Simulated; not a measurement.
# ZrB2 (P6/mmm): optical mode 3 B1g against strain, fitted and tested on a withheld row

System: ZrB2 (P6/mmm), 2 B and 1 Zr in the cell. From the study “ZrB2 (P6/mmm): modes against uniaxial strain along c”.

Method: DFT PBEsol, scalar-relativistic, plane waves, PAW; PAW set soft_1. Settings shared by all rows: cutoff 420 eV, 15×15×12 k-mesh. These are harmonic frequencies at zero temperature: anharmonic shifts, linewidths and thermal expansion are left out. The PAW files were made for PBE; the program adapts parts of them to the functional of the run, but their partial waves stay those of PBE, an approximation that was not tested in this session. Only the zone centre was solved, so an instability at another wavevector cannot show here.

Optical modes are counted from below at rest and tracked from member to member by their patterns, and modes that stay within 0.3 cm⁻¹ of each other stand once; labels, where given, are those at rest; the edges not held and the atoms are relaxed in each cell; all runs use 15×15×12 k points and Methfessel-Paxton smearing of 0.2 eV.

Results; the value marked ? is withheld:

```csv
strain (%),optical mode 3 B1g (cm⁻¹)
-4,577.35
-3,577.78
-2,576.77
-1,574.35
0,570.95
1,567.11
2,?
3,559.20
4,555.27
```

**Question.** What optical mode 3 B1g should the row at strain = 2 % hold? Fit a suitable law to the other rows.

**Law.** A mode that keeps its pattern shifts smoothly with strain, linearly at first; a cubic holds the slope and its change. In symbols, ω = c0 + c1 x + c2 x² + c3 x³, x in %, with optical mode 3 B1g in cm⁻¹.

**Fit.** Least squares on 8 rows gives c0 = 571.046, c1 = -3.6147, c2 = -0.29262 and c3 = 0.053955.

```csv
strain (%),computed,fit,computed − fit
-4,577.35,577.370,-0.020
-3,577.78,577.800,-0.020
-2,576.77,576.673,0.097
-1,574.35,574.314,0.036
0,570.95,571.046,-0.096
1,567.11,567.193,-0.083
3,559.20,559.025,0.175
4,555.27,555.358,-0.088
```

At zero strain the mode shifts by -3.61 cm⁻¹, or -0.633 %, for each percent of strain.

**Prediction.** At strain = 2 % the law predicts 563.078 cm⁻¹. The computed value is 563.15 cm⁻¹, 0.072 above the prediction (under 0.1 % of it). The row lies between fitted rows, so this is an interpolation. The miss is smaller than the rms residual of the fit, 0.091.

Wall times in the study that this comes from, which may hold more runs than are used here (PBEsol, ZrB2, 3 atoms, k-mesh 15×15×12, cutoff 420 eV), all on 4 threads of AMD EPYC 9R14 (Zen 4), shared host:

| run | runs | wall time |
| --- | --- | --- |
| cell relaxation | 10 | 2.2 to 6.6 s each |
| DFPT phonons | 9 | 11 to 13 s each |

[Logs are printed without paths, hosts, clocks, repeated set-up lines and the standing remarks that a program may print on its own settings, such as how far it seeks lower states.]

[Hosts, paths, dates, database ids (printed as entryN), source tags and the programs' standing remarks are cut or masked in the printed files.]
